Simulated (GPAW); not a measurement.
Planning a run of GPAW 26.7.0 on BiOBr (P4/nmm). The input:

```python
import json
import numpy as np
from gpaw.mpi import world
from gpaw import GPAW

calc = GPAW('gs.gpw').fixed_density(kpts={'size': (6, 6, 4), 'gamma': True},
    nbands=156,
    convergence={'bands': 134},
    txt='nscf.txt')
calc.write('full.gpw', mode='all')
res = {}
kpts = calc.get_ibz_k_points()
res['kpts'] = kpts
res['eigenvalues'] = [calc.get_eigenvalues(kpt=k) for k in range(len(kpts))]
res['n_electrons'] = calc.get_number_of_electrons()

if world.rank == 0:
    with open('result.json', 'w') as f:
        json.dump(res, f, default=lambda x: x.tolist())
```

The database entry behind the starting cell differs from later determinations by our own check (0.1 to 0.3 % short, probably kX units), so it need not match the best structure at ambient conditions.

```sh
mpirun -n 8 gpaw python run.py
```

The stored states that it reads are on a 6×6×4 mesh. It takes space group P4/nmm (No. 129, tetragonal). The conventional cell has a = 3.916 Å, b = 3.916 Å, c = 8.077 Å, α = 90.00°, β = 90.00°, γ = 90.00°. Bi has 4 O at 2.32 Å and 4 Br at 3.18 Å nearest. Br has 4 Bi at 3.18 Å nearest. Nearest to O lie 4 Bi at 2.32 Å. Farther neighbours and most contacts between anions are not listed.

**Question.** How long will it take on 8 MPI ranks of Arm Neoverse V2, shared host, and how much memory?

It took 67 s; on shared hardware allow 34 s to 2.2 min. Peak host memory was 2.2 GiB.

[Paths, hosts, dates, memory and timing lines, banners, echoed tables and standing remarks are left out of the program output.]

[Logs are printed without paths, hosts, clocks, repeated set-up lines and the standing remarks that a program may print on its own settings, such as how far it seeks lower states.]

[Runs of the session that timed out or met a known fault of the program may be left out.]

[Hosts, paths, dates, database ids (printed as entryN), source tags and the programs' standing remarks are cut or masked in the printed files.]
